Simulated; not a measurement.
# The substitutional impurity O_S in ZnS (F-43m) at charge −1, part 2 of 2

Wanted: the geometry of O_S at charge −1 in ZnS (F-43m), and the states that it brings. We take a cell of 54 host atoms with 1 S taken out and 1 O put in.

Plane-wave PAW DFT, r2SCAN; relaxation and single points of a defect supercell at fixed charge in a uniform background.

So far: Set-up; Geometry, r2SCAN.

### 3. Single point

Level of this step: plane-wave PAW DFT, r2SCAN; single point of a charged defect supercell on the structure relaxed with r2SCAN; PAW set soft_1.

The relaxed structure is kept and the sampling changed to a 2×2×2 shifted mesh. This run also reports how far each state near the gap is spread, and the spin density at the nuclei.

The sampling is now a 2×2×2 shifted mesh.

File qm1_M1.point/input.yaml:

```yaml
crystal:
  checkpoint: "../qm1_M1.relax.run"
  host: checkpoint
total_charge: -1
basis:
  ecutwfc: 500
  xc_grid: 2
hamiltonian:
  xc: r2scan
  pseudopotentials: { kind: paw, paw: { folder: soft_1 } }
kpoints:
  mp_grid: { grid: [2, 2, 2], shift: [0.5, 0.5, 0.5] }
magnetization:
  spin_polarized: true
  initial_magnetization: 1
  spin_locking: { lock_magnetization: hard }
scf:
  occupations: { method: fermi_dirac, width: 0.01 }
  max_iter: 100
output:
  forces: true
  eigenvalues: true
  charged_corrections:
    epsilon: 6.09
    static_epsilon: 9.21
    defect_position: [0.25, 0.583333, 0.583333]
  eigenstates: { localisation: true }
  populations: true
  efg: {}
  band_densities: [{ bands: [v1, v1] }, { bands: [c1, c1] }]
  write_density: true
  write_potential: true
  volumetric_format: npy
checkpoint:
  read: "../qm1_M1.relax.run"
  write: "../qm1_M1.point.run"
  compress: false
  write_wavefunctions: false
  write_every: 100000
```

The run is started by

```sh
$ dft run input.yaml --threads 4 --pin off --max-ram 15073MiB --backend cpu --events-out ev --progress --plain --runs-dir out
```

Numbers of over 12 decimals in the logs are rounded to 6 here.

The log of the run:

```text
[...]
crystal.checkpoint: the structure is that of <dir>, a `relax` run, at its step 6: its result, under r2scan at a charge of -1 e; 54 atoms read, 0 with a starting moment; crystal.structure_sha256 for this input is
[...]
Crystal: 54 atoms, lattice volume = 1057.178 Å³
Basis set: ecut = 500 eV, 26813 PW (Γ), exchange–correlation on 180×180×180 points (8 copies of the dense FFT grid, shifted against one another)
Bands: 298, of which v1, the nominal top of the filled ones, is band 244 counted from 1 (243 counted from 0)
Symmetry: 1 space group operations
[...]
k-points: 4 of 8 (time reversal used)
[...]
Stability of the state it starts from, as read at its close in the collinear treatment: not read, because the mixer in use, unlike msr1, does not test its closes by its own steps (another_mixer); its run was given moments
Starting moments: Σ|m| = 1 μB on 54 of 54 sites; this step starts from the density that it was given
[...]
SCF iter  12: F=-113955.510422 eV  HF=-113955.510422 eV  |F-HF|=2.47e-9  |Δ(HF+E_count)|=   5.52e-8  Δρ=8.29e-7 (↑8.29e-7 ↓8.03e-7)  dr2=2.09e-8  dr2_τ=5.37e-11  dr2_m=1.21e-10  M=1.000 μB ∫|m|=1.057 μB  ethr=7.78e-12  ⟨swp⟩=8.1  Hψ=14459  notcnv=0
SCF 1 converged in 12 iterations: F = -113955.510422 eV  dr2 = 2.09e-8
[...]
this state was not tested for a lower state beside it, because the mixer in use, unlike msr1, does not test its closes by its own steps (another_mixer; see scf.mixing.algorithm and scf.lower_state_search)
SCF converged after 12 iterations
Magnetization: 1.0000 μB (244.0000 up, 243.0000 down)
Absolute magnetization: 1.0709 μB (∫|ρ↑−ρ↓|, with the PAW one-centre terms)
[...]
Per-site moments (μB) at R_I (Å): [(8.391703058422805e-5, 0.960729), (0.00298473, 0.963004), (6.65449983332297e-5, 0.961825), [... 51 left out ...]
Free energy (F): -113955.510422 eV
[...]
Internal energy: -113955.510422 eV  (E = F + TS)
E sigma→0 (E₀):  -113955.510422 eV
Fermi energy:    8.306425 (↑ 8.728685, ↓ 6.755145) eV
[...]
--- Forces (eV/Å), atoms counted from 1 ---
  atom   1  Zn     0.02423037     0.02652127     0.02606780
  atom   2  S     -0.03543011    -0.03116502    -0.03101081
  [... 1 atom left out ...]
  atom   4  S     -0.06266922    -0.01639935    -0.06140624
  [... 3 atoms left out ...]
  atom   8  S     -0.06214099    -0.06225413    -0.01647919
  [... 1 atom left out ...]
  atom  10  O     -0.04346565    -0.04145860    -0.04126825
  [... 6 atoms left out ...]
  atom  17  Zn    -0.06460056     0.04932925     0.04945040
  [... 11 atoms left out ...]
  atom  29  Zn     0.04826267    -0.06391089     0.04663486
  [... 3 atoms left out ...]
  atom  33  Zn     0.04831633     0.04704890    -0.06466955
  [... 1 atom left out ...]
  atom  35  Zn     0.00518573     0.00384677     0.00354900
  [... 10 atoms left out ...]
  atom  46  S     -0.01686526    -0.06289552    -0.06139597
  [... 1 atom left out ...]
  atom  48  S      0.03831754    -0.01809607    -0.06907242
  [... 3 atoms left out ...]
  atom  52  S      0.03814412    -0.06937926    -0.01826901
  [... 2 atoms left out ...]
  max |Σ_I F_I| component: 4.54e-4 eV/Å
--- PAW observables at the nuclei: V_zz in 10²¹ V/m², potentials from the cell's mean, atoms counted from 1 ---
  [... 6 lines on atoms farther from the defect left out ...]
  atom   4  S  V_zz =    -1.335040   η = 0.9369   by run symmetry: allowed
            electrostatic potential = -1632.663765 V   contact ρ = 19866.504565 e/Å³   contact ρ_s (e/Å³): all electrons +0.733678, valence +0.717785
  [... 6 lines on atoms farther from the defect left out ...]
  atom   8  S  V_zz =    -1.333874   η = 0.9371   by run symmetry: allowed
[...]
atom  10  O  V_zz =    -0.014502   η = 0.6176   by run symmetry: allowed
[...]
atom  17  Zn V_zz =    -3.578966   η = 0.0155   by run symmetry: allowed
[...]
atom  29  Zn V_zz =    -3.595434   η = 0.0137   by run symmetry: allowed
[...]
atom  33  Zn V_zz =    -3.592276   η = 0.0127   by run symmetry: allowed
[...]
atom  35  Zn V_zz =    -3.960357   η = 0.0006   by run symmetry: allowed
[...]
atom  46  S  V_zz =    -1.327691   η = 0.9432   by run symmetry: allowed
[...]
atom  48  S  V_zz =    -1.428104   η = 0.7087   by run symmetry: allowed
[...]
atom  52  S  V_zz =    -1.428579   η = 0.7090   by run symmetry: allowed
[...]
--- Charged-cell corrections in eV (Makov–Payne, q = -1.000 e, ε = 6.090 of the electrons, 9.210 with the ions) ---
[...]
E_corr1          = +0.335193  (monopole, q²α_M/2εL)
  F Makov-Payne    = n/a  (the rows are of the electrons' constant alone; dft place-levels tells what screens the charge)
[...]
--- Band table (eV; the first three rows and the last of 8) ---
[...]
[... further k-points left out ...]
--- Löwdin populations: 54 sites ---
  site symbol       q [e]    m [muB]
     0     Zn     10.6800     0.0004
     1      S      7.1423     0.0026
  [... 1 atom left out ...]
     3      S      7.1454     0.0184
  [... 3 atoms left out ...]
     7      S      7.1454     0.0184
  [... 1 atom left out ...]
     9      O      7.2666     0.0289
  [... 6 atoms left out ...]
    16     Zn     10.7483     0.1145
  [... 11 atoms left out ...]
    28     Zn     10.7490     0.1151
  [... 3 atoms left out ...]
    32     Zn     10.7489     0.1150
  [... 1 atom left out ...]
    34     Zn     10.7543     0.1212
  [... 10 atoms left out ...]
    45      S      7.1455     0.0184
  [... 1 atom left out ...]
    47      S      7.1453     0.0189
  [... 3 atoms left out ...]
    51      S      7.1453     0.0189
  [... 2 atoms left out ...]
  spilling = 0.010676 (of n_electrons = 487.000000)
--- Band densities, each state counted as filled ---
  window                                       electrons  max residual (eV)  cut levels
  bands: [v1, v1]                    1.000000 + 1.000000             3.1e-4           0
  bands: [c1, c1]                    1.000000 + 1.000000             4.9e-4           0
```

The job ended after 7.1 min (4 threads of Arm Neoverse V2, shared host; peak memory 8.1 GiB; 27 min of CPU time).

Under r2SCAN at a 2×2×2 shifted mesh the largest force component on this structure is 0.07 eV/Å.

States next to the filling edge at the first k-point, on the run's own zero (eigenstates.tsv). The participation number counts the atoms that a state is spread over, of 54; bands count from 0.

| spin | band | energy (eV) | occupation | participation | largest share on | share |
| --- | --- | --- | --- | --- | --- | --- |
| down | 237 | 4.802 | 1.00 | 34.8 | S6 | 0.05 |
| down | 238 | 4.873 | 1.00 | 44.4 | S38 | 0.03 |
| down | 239 | 4.991 | 1.00 | 37.7 | S28 | 0.05 |
| down | 240 | 4.991 | 1.00 | 37.7 | S12 | 0.05 |
| down | 241 | 5.374 | 1.00 | 40.1 | S8 | 0.03 |
| down | 242 | 5.374 | 1.00 | 40.1 | S42 | 0.03 |
| down | 243 | 8.129 | 0.00 | 25.5 | O10 | 0.08 |
| down | 244 | 9.025 | 0.00 | 47.3 | Zn9 | 0.03 |
| down | 245 | 9.404 | 0.00 | 41.6 | Zn1 | 0.03 |
| down | 246 | 9.527 | 0.00 | 36.6 | Zn35 | 0.06 |
| down | 247 | 9.698 | 0.00 | 49.6 | Zn9 | 0.03 |
| up | 238 | 4.858 | 1.00 | 43.9 | S38 | 0.03 |
| up | 239 | 4.976 | 1.00 | 38.1 | S14 | 0.04 |
| up | 240 | 4.976 | 1.00 | 38.1 | S52 | 0.04 |
| up | 241 | 5.362 | 1.00 | 39.9 | S20 | 0.03 |
| up | 242 | 5.362 | 1.00 | 39.9 | S42 | 0.03 |
| up | 243 | 7.920 | 1.00 | 21.1 | O10 | 0.10 |
| up | 244 | 8.963 | 0.00 | 47.9 | Zn9 | 0.03 |
| up | 245 | 9.390 | 0.00 | 42.2 | Zn1 | 0.03 |
| up | 246 | 9.477 | 0.00 | 36.6 | Zn35 | 0.07 |
| up | 247 | 9.661 | 0.00 | 49.8 | Zn33 | 0.03 |
| up | 248 | 9.662 | 0.00 | 49.8 | Zn17 | 0.03 |

Löwdin populations of the atoms near the centre, and their excess over far atoms of the same element, which can also hold differences between inequivalent host sites (the log counts sites from 0):

| atom | distance from the centre (Å) | electrons | excess |
| --- | --- | --- | --- |
| O10 | 0.01 | 7.267 | - |
| Zn35 | 2.03 | 10.754 | 0.068 |
| Zn17 | 2.03 | 10.748 | 0.062 |
| Zn33 | 2.03 | 10.749 | 0.063 |
| Zn29 | 2.03 | 10.749 | 0.063 |
| S46 | 3.75 | 7.145 | 0.000 |
| S8 | 3.76 | 7.145 | 0.000 |
| S4 | 3.76 | 7.145 | 0.000 |

The atoms' spheres hold 0.38 of the 1 μB, none over 0.04 μB.

Isotropic hyperfine couplings from the contact spin densities (Fermi contact term with core polarisation, no dipolar part), the largest:

| atom | isotope | distance from the centre (Å) | contact spin density (e/Å³) | A (MHz) |
| --- | --- | --- | --- | --- |
| O10 | 17O | 0.01 | 4.82 | -433.2 |
| Zn35 | 67Zn | 2.03 | 5.93 | 246.1 |
| Zn29 | 67Zn | 2.03 | 5.56 | 231.0 |
| Zn33 | 67Zn | 2.03 | 5.56 | 230.9 |
| Zn17 | 67Zn | 2.03 | 5.54 | 230.0 |
| Zn53 | 67Zn | 5.87 | 1.24 | 51.3 |
| Zn23 | 67Zn | 5.87 | 1.23 | 51.3 |
| Zn31 | 67Zn | 5.87 | 1.23 | 51.3 |
| Zn41 | 67Zn | 5.87 | 1.02 | 42.2 |
| Zn49 | 67Zn | 5.87 | 1.02 | 42.2 |

Spin density in the ac plane at fractional y = 0.583, through the centre, with atoms of S and O within 0.45 Å of it.

Ten even steps from '_' (-0.15 × 1e-2 e/Å³) to '@' (8.66 × 1e-2 e/Å³), each cell a mean:
```
________________________________________________________________
________________________________________________________________
__________________..____________________________________________
__________________....______________________________________..__
________________________________________________________________
____......__......______________________________________________
__........____........__________________________________________
__....::..________........______________________________________
__....::..____::..__..::....____....______________________..____
____......__..%%@@--__......______..____________________________
______....____::##==____....____________________________________
__________________________..____________________________________
____________................____________________________________
______________....::::::::..____________________________________
__________________..........____________________________________
________________________________________________________________
________________________________________________________________
__________________..______________..____________________________
________________________________________________________________
________________________________________________________________
________________________________________________________________
________________________________________________________________
________________________________________________________________
________________________________________________________________
```
Columns run along a (11.4 Å), rows up along c (11.4 Å). Atoms in or near the plane, at fractional coordinates: S at (0.25, 0.25), O at (0.25, 0.58), S at (0.25, 0.91), S at (0.58, 0.25), S at (0.58, 0.58), S at (0.58, 0.92), S at (0.92, 0.25), S at (0.92, 0.58), S at (0.92, 0.91).

Electrostatic potential energy in the ac plane at fractional y = 0.583, through the centre, with atoms of S and O within 0.45 Å of it. With pseudopotentials it is smooth inside the atoms' cores, unlike the true potential.

Ten even steps from '0' (-35 eV) to '9' (11 eV), each cell a mean:
```
87788621368877884013787788831258
89999710116899985011279999830103
69999851102899998300058999972000
79999996324899999863368999998423
89999999888999999998889999999988
88999999988899999999878999999998
54589999864579999999755789999998
52258999973147987778864579877788
86458853587447884014787788830147
89889940038888984010279999830102
69999983016999998300059999973000
79999999768999999863369999998534
89999999988899999998889999999988
78999999864579999999878999999988
45799999973247999999744789999986
54588866887547887678854578877888
87788610158888983003787788730148
89999710105899984010279999830103
79999961002899998300059999972000
79999997545899999864479999998534
89999999988999999998889999999988
88999999987899999999878999999988
45799999985468999999754689999986
43589878886447888778864479887887
```
Columns run along a (11.4 Å; values clipped at the 3rd and 97th percentile), rows up along c (11.4 Å). Atoms in or near the plane, at fractional coordinates: S at (0.25, 0.25), O at (0.25, 0.58), S at (0.25, 0.91), S at (0.58, 0.25), S at (0.58, 0.58), S at (0.58, 0.92), S at (0.92, 0.25), S at (0.92, 0.58), S at (0.92, 0.91).

Valence density in the ac plane at fractional y = 0.583, through the centre, with atoms of S and O within 0.45 Å of it. It is the smooth field of the valence electrons, not physical close to the nuclei.

Ten steps, logarithmic in the rise over the least value, from '0' (0.0 e/Å³) to '9' (6.5 e/Å³), each cell a mean:
```
33334565554333345655543333456554
43223565465322245645643223465455
53112355555421124555653211245556
53100135565421002355653200124566
43100012444321000124443200001344
33210001233321000012333210000123
45431111245432122222344322222223
45643344345653344444345433444433
34544578754544345655433333466554
43233479985332345545643222455456
53211258986311124555653111245556
53100024665310002455653100024555
43100001334320000124443100001344
33210011245432100112333210001123
44322222235653222222344322222224
45433455444444344544345433444433
33334565654333346655543333566554
42223565455321245545643223465455
53111355555421124555653211245556
43100124555421001355553100124565
42100012344321000123443100001344
33210001233321000012333210001123
44322222234443222222344322222224
45433444434554334444345433344433
```
Columns run along a (11.4 Å), rows up along c (11.4 Å). Atoms in or near the plane, at fractional coordinates: S at (0.25, 0.25), O at (0.25, 0.58), S at (0.25, 0.91), S at (0.58, 0.25), S at (0.58, 0.58), S at (0.58, 0.92), S at (0.92, 0.25), S at (0.92, 0.58), S at (0.92, 0.91).

From the caveats of place-levels on the r2SCAN run of this state at a 2×2×2 shifted mesh, each cut to its opening words:

- charge −1 (1 μB): a band-filling correction moves a carrier to the host's band edge, which changes its energy by -0.347 eV
- charge −1 (1 μB): its moments are held at its close (magnetization.spin_locking), by a field of 0.177 eV a Bohr magneton, and its energy and levels are of the state that this [...]
- charge −1 (1 μB): flagged: stability check not made

### 4. What came out

* charge: −1
* total moment: 1.00 μB, locked in the input
* energy gained in the first finished relaxation of this state as set up: 1.91 eV, from the randomly displaced start
* largest displacement from the ideal sites: 0.31 Å
* neighbours of O10: Zn 2.02, Zn 2.03, Zn 2.03, Zn 2.03, S 3.76, S 3.76, S 3.76, S 3.76, S 3.76, S 3.76, S 3.76, S 3.76, S 3.76, S 3.76 Å
* move of O10 off its site: 0.01 Å
* states at the filling edge: highest filled above lowest empty

What this shows: At charge −1 the cell relaxes by 1.91 eV from its start (a figure that depends in part on that start) in its first finished relaxation; after the last one (r2SCAN) atoms stand up to 0.31 Å from the ideal sites. place-levels (r2SCAN) holds charge −1 at 1 μB, and puts (0/−1) at 2.71 eV (with band filling) above the valence top, with a gap of 2.70 eV. The energy fell by 1.914 eV from the randomly displaced start; against the sites as typed, Zn35 ends farthest off, by 0.31 Å, once the mean shift is taken out. Against a neutral run at the same places, place-levels reads the difference in charge as narrow (1.27 Å where it is widest against the cell, wide from 1.62 Å); the carrier so read can be that of either run. Under r2SCAN at a 2×2×2 shifted mesh, the highest filled level lies above the lowest empty one, over k-points or spin channels, under a smearing of 0.01 eV. Under r2SCAN at a 2×2×2 shifted mesh, the place-levels run that reads this state adds a band-filling term of -0.35 eV, which it does where it finds carriers beyond a band edge of the host. Under r2SCAN the spin or a carrier reads as spread out; as far as it is, those hyperfine couplings shrink as the cell grows and aren't those of a centre alone. Keep in mind: r2SCAN makes the gap too small and tends to spread out bound carriers.

[Logs are printed without paths, hosts, clocks, repeated set-up lines and the standing remarks that a program may print on its own settings, such as how far it seeks lower states.]

[Hosts, paths, dates, database ids (printed as entryN), source tags and the programs' standing remarks are cut or masked in the printed files.]

[A defect's name tells the site on which it was built; relaxed atoms can leave that site.]

[For some hosts the program warned that the k-mesh of the response run may be too coarse for force constants and the static dielectric constant; such warnings are not shown here.]
